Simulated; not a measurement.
# SnO2 (P4_2/mnm):P_Sn, thermodynamic levels from a 72-atom cell

Wanted: the transition levels of a substitutional impurity in SnO2 (P4_2/mnm), from a cell of 72 host atoms with 1 Sn taken out and 1 P put in.

Method: place-levels on PBEsol runs: charge-transition levels and formation energies with image-charge correction and potential alignment at the atomic sites; PAW set soft_1.

The experiments to compare with:

For SnO2, rutile (bulk crystal), “Study on the Photocatalytic Properties of Flower-Shaped SnO2” (2022, pmc:9565917) quotes earlier work: band gap (experimental gap quoted from earlier work) 3.6 eV [literature value quoted in passing in the paper's theory part; sample, method and …].

This is a report of a sequence of runs, with most program output left out.

### 1. Starting point

The cell holds 72 atoms: 23 Sn, 48 O and 1 P. Its edges and angles: a = 9.537 Å, b = 9.538 Å, c = 9.634 Å, α = 90.0°, β = 90.0°, γ = 90.0°. It derives from SnO2 (space group P4_2/mnm). Nearest the centre at fractional (0.500, 0.500, 0.667): P68 at 0.00 Å, O18 at 2.07 Å, O69 at 2.07 Å, O28 at 2.07 Å, O47 at 2.07 Å, O34 at 2.07 Å, O53 at 2.07 Å, Sn62 at 3.21 Å.

As a file:

Known beforehand: the electronic dielectric constant, (4.60, 4.60, 4.91), and the static one, (13.48, 13.48, 10.41), computed on the host (DFPT, PBEsol).

The cell's shortest repeat is 9.5 Å.

### 2. The runs of each charge state

Levels follow from differences of total energies between charge states, each relaxed by itself.

Each atom starts 0.05 Å or so off its site in a random direction: a symmetric start keeps its symmetry, and would miss off-centre moves and Jahn–Teller distortions. Forces are taken at one point at (¼, ¼, ¼). The cell holds 1 electron fewer than the neutral one, with a uniform background that keeps it neutral on the whole.

The sampling was tested on the host first: at the k-points planned (1x1x1 shifted 0.25 0.25 0.25) its energy lies 0.000 eV an atom from the dense-mesh value, under the bound of 0.02 eV set for this test; that bounds the host's error, not the defect's.

One of the inputs; charge, spin and start change from state to state.

Contents of qp1.relax/input.yaml:

```yaml
crystal:
  lattice:
    - [4.76829321, 0.0, 0.0]
    - [0.0, 4.76893569, 0.0]
    - [0.0, 0.0, 3.21137958]
  atoms:
    - { symbol: Sn, position: [0.5, 0.5, 0.5] }
    - { symbol: Sn, position: [0.0, 0.0, 0.0] }
    - { symbol: O, position: [0.3062512, 0.30634092, 0.0] }
    - { symbol: O, position: [0.8062512, 0.19365908, 0.5] }
    - { symbol: O, position: [0.1937488, 0.80634092, 0.5] }
    - { symbol: O, position: [0.6937488, 0.69365908, 0.0] }
  supercell: [2, 2, 3]
  defects: [{ substitution: { at: 67, symbol: P } }]
total_charge: 1
basis:
  ecutwfc: 420
  xc_grid: 2
hamiltonian:
  xc: pbesol
  pseudopotentials: { kind: paw, paw: { folder: soft_1 }, xc_functional: pbe }
kpoints:
  mp_grid: { grid: [1, 1, 1], shift: [0.25, 0.25, 0.25] }
scf:
  occupations: { method: fixed }
  max_iter: 80
output:
  forces: true
  charged_corrections: { epsilon: [4.6, 4.6, 4.91], static_epsilon: [13.48, 13.48, 10.41] }
relax:
  f_tol: 0.02
  max_steps: 80
  random_displacement: { amplitude: 0.05, seed: 9400 }
checkpoint:
  write: "../qp1.relax.run"
  compress: false
  write_wavefunctions: true
  write_every: 100000
```

Started as:

```console
$ dft run input.yaml --threads 4 --pin off --max-ram 7536MiB --backend cpu --events-out ev --progress --plain --runs-dir out
```

The relaxed structure is kept and the sampling changed to a 2×2×2 shifted mesh.

The run of this state that the levels use, under PBEsol:

Contents of qp1.point/input.yaml:

```yaml
crystal:
  checkpoint: "../qp1.relax.run"
  host: checkpoint
total_charge: 1
basis:
  ecutwfc: 420
  xc_grid: 2
hamiltonian:
  xc: pbesol
  pseudopotentials: { kind: paw, paw: { folder: soft_1 }, xc_functional: pbe }
kpoints:
  mp_grid: { grid: [2, 2, 2], shift: [0.5, 0.5, 0.5] }
scf:
  occupations: { method: fermi_dirac, width: 0.01 }
  max_iter: 80
output:
  forces: true
  eigenvalues: true
  charged_corrections:
    epsilon: [4.6, 4.6, 4.91]
    static_epsilon: [13.48, 13.48, 10.41]
    defect_position: [0.5, 0.5, 0.666667]
  eigenstates: { localisation: true }
  populations: true
  band_densities: [{ bands: [v1, v1] }, { bands: [c1, c1] }]
  write_density: true
  write_potential: true
  volumetric_format: npy
checkpoint:
  read: "../qp1.relax.run"
  write: "../qp1.point.run"
  compress: false
  write_wavefunctions: false
  write_every: 100000
```

Relaxations under PBEsol at one point at (¼, ¼, ¼); times on 4 threads of Arm Neoverse V2, shared host:

```
charge  moment (μB)  occupations    outcome  steps  largest displacement against the far atoms (Å)     time
     0            1        fixed  converged      8                                            0.31  3.8 min
    +1            0        fixed  converged      7                                            0.31    100 s
```

Single points under PBEsol at a 2×2×2 shifted mesh; times on 4 threads of Arm Neoverse V2, shared host:

```
charge  moment (μB)  occupations    outcome     time
     0            1  fermi-dirac  converged  4.6 min
    +1            0  fermi-dirac  converged  2.1 min
```

Distances (Å) from P68 to the nearest atoms after relaxation with PBEsol:

```
charge  moment (μB)      1.      2.      3.      4.      5.      6.
     0            1  O 1.77  O 1.77  O 1.77  O 1.77  O 1.82  O 1.82
    +1            0  O 1.77  O 1.77  O 1.77  O 1.77  O 1.82  O 1.82
```

### 3. Levels against the band edges, PBEsol

A charged cell interacts with its images and the background, and its potential has another zero than the host's. place-levels removes the first by a point-charge model, screened by the static dielectric constant since the ions have relaxed around the charge, and the second by comparing potentials at atoms far from the defect.

The host is a run of the defect-free crystal in the same cutoffs, grids and k-points, so that basis and sampling errors cancel in part in the differences. The host is run in a cell of 6 atoms on a matching mesh. Its band edges are searched through the zone by a band path, so the gap is smaller than, or equal to, that on the mesh. Chemical potentials are energies per atom of Sn (alpha-Sn (diamond)) and P (black phosphorus), run with the same functional and cutoff.

Contents of levels.point.yaml:

```yaml
host:
  run: host.point.run
states: [q0_M1.point.run, qp1.point.run]
geometry_from:
  q0_M1.point.run: q0_M1.relax.run
  qp1.point.run: qp1.relax.run
  host.point.run: host.relax.run
chemical_potentials:
  Sn:
    energy: -5949.821898
    dataset: <sha256 of the dataset>
  P:
    energy: -740.035429
    dataset: "<sha256 of the dataset>"
epsilon: [4.6, 4.6, 4.91]
static_epsilon: [13.48, 13.48, 10.41]
vertical:
  - { from: qp1.point.run, to: qp1.point_neutral.run }
```

Started as:

```console
$ dft place-levels levels.point.yaml -- --threads 4 --pin off --max-ram 7536MiB
```

It took 0.15 s on 4 threads of Arm Neoverse V2, shared host.

Levels between the charges placed, in eV above the valence top:

```
        gap (eV)  (+1/0)
PBEsol      0.92    0.93
```

Corrections by state:

```
charge  moment (μB)  image terms and alignment (eV)  band filling (eV)                                  ε used  over the lowest of its charge, as the program ranks them, band filling apart (eV)
    +1          0.0                          -0.066                  -  principal values (10.41, 13.48, 13.48)                                                                              0.000
     0          1.0                           0.000             -0.807                                       -                                                                              0.000
```

The charged structures listed were also run neutral, and place-levels reads from each pair, by the potential or the spins, how wide the charge is by which they differ; that can be the carrier of either run.

```
charge  rms radius (Å)  spread where it is widest against the cell (Å)  wide from (Å)  reading
    +1             7.0                                            4.36           1.67     wide
```

The neutral runs of these pairs need not share the spin of the lowest neutral state, and very wide values only mean spread over the cell.

From the program's caveats on the states, each cut to its opening words:

- charge +1: it parts from the run at its places by a charge that spreads by about 4.4 Å along one vector (1.7 Å or more is wide), by its potential at epsilon [4.6, 4.6, [...]
- charge +1, 0 (1 μB): its displacements don't fall off away from the defect: farther atoms stand 0.015 Å off the host's places
- charge 0 (1 μB): a band-filling correction moves a carrier to the host's band edge, which changes its energy by -0.807 eV

Formation energies (eV), elemental references (Δμ(Sn) = 0.00 eV, Δμ(P) = 0.00 eV):

```
charge  Fermi level at the valence top  at the conduction bottom
    +1                           -0.48                      0.45
     0                            0.45                      0.45
```

### 4. The same at the relaxations' own k-points

The relaxations' own energies give the levels at their sampling, for comparison.

Contents of levels.relax_mesh.yaml:

```yaml
host:
  run: host.relax.run
states: [q0_M1.relax.run, qp1.relax.run]
chemical_potentials:
  Sn:
    energy: -5949.821898
    dataset: <sha256 of the dataset>
  P:
    energy: -740.035429
    dataset: "<sha256 of the dataset>"
```

Started as:

```console
$ dft place-levels levels.relax_mesh.yaml -- --threads 4 --pin off --max-ram 7536MiB
```

Elapsed: 0.06 s, on 4 threads.

Levels between neighbouring charges, in eV above the valence top:

```
                        gap (eV)  (+1/0)
one point at (¼, ¼, ¼)      0.92    0.93
  a 2×2×2 shifted mesh      0.92    0.93
```

Going from one point at (¼, ¼, ¼) to a 2×2×2 shifted mesh moves formation energies against the elements by up to 0.00 eV; band-filling terms, which differ between samplings, are in these energies.

### 5. Summary of results

| Property | Result |
| --- | --- |
| gap of the host | 0.92 eV (PBEsol) |
| level (plus 1/0) | 0.93 eV above the valence top, past the conduction bottom (1.74 eV above the valence top without the band-filling term) |
| lowest of the charges placed, just above the valence top (0.02 eV) | +1 |
| lowest of the charges placed, just below the conduction bottom (0.02 eV) | +1 |
| lowest formation energy at mid-gap of the charges run, elemental references | -0.02 eV |

**Reading.** Of the charges placed (0 and +1), +1 is the lowest from 0.02 eV above the valence top to 0.02 eV below the conduction bottom, a gap of 0.92 eV. Charges above +1 and below 0 were not placed, so these runs say nothing of levels that involve them. States placed: +1 at 0 μB; 0 at 1 μB. Other spin states or structures, where not listed, weren't placed. The program finds carriers beyond a band edge of the host and adds a band-filling term at charge 0 (-0.81 eV); steps to such a charge show no bound level, and a defect level inside a band would be read the same way. P is taken at its element; compounds, which aren't counted here, bound the chemical potentials and would shift these formation energies. Going from one point at (¼, ¼, ¼) to a 2×2×2 shifted mesh moves formation energies against the elements by up to 0.00 eV; band-filling terms, which differ between samplings, are in these energies. Limits: PBEsol makes the gap too small and tends to spread out bound carriers; where a gas molecule sets a chemical potential or the host's formation energy, its binding is uncorrected; spin–orbit coupling, which can matter with heavy atoms, is left out.

Comparison with the measured values:

| quantity | measured | PBEsol |
| --- | --- | --- |
| band gap (least gap of the host) (eV) | 3.6 | 0.92 (-2.68 eV) |

Measured values from pmc:9565917 (2022).

Verdict: The band gap is off by -2.68 eV. Local and semilocal functionals usually give gaps below the measured ones. Spin-orbit coupling, left out here, can change the gap with such heavy elements. Zero-point and thermal motion shift the measured gap.

[Logs are printed without paths, hosts, clocks, repeated set-up lines and the standing remarks that a program may print on its own settings, such as how far it seeks lower states.]

[Hosts, paths, dates, database ids (printed as entryN), source tags and the programs' standing remarks are cut or masked in the printed files.]

[Where a table of states has a column of steps, it counts the stored structures, which are thinned; the runs took as many ionic steps or more.]

[A defect's name tells the site on which it was built; relaxed atoms can leave that site.]

[For some hosts the program warned that the k-mesh of the response run may be too coarse for force constants and the static dielectric constant; such warnings are not shown here.]
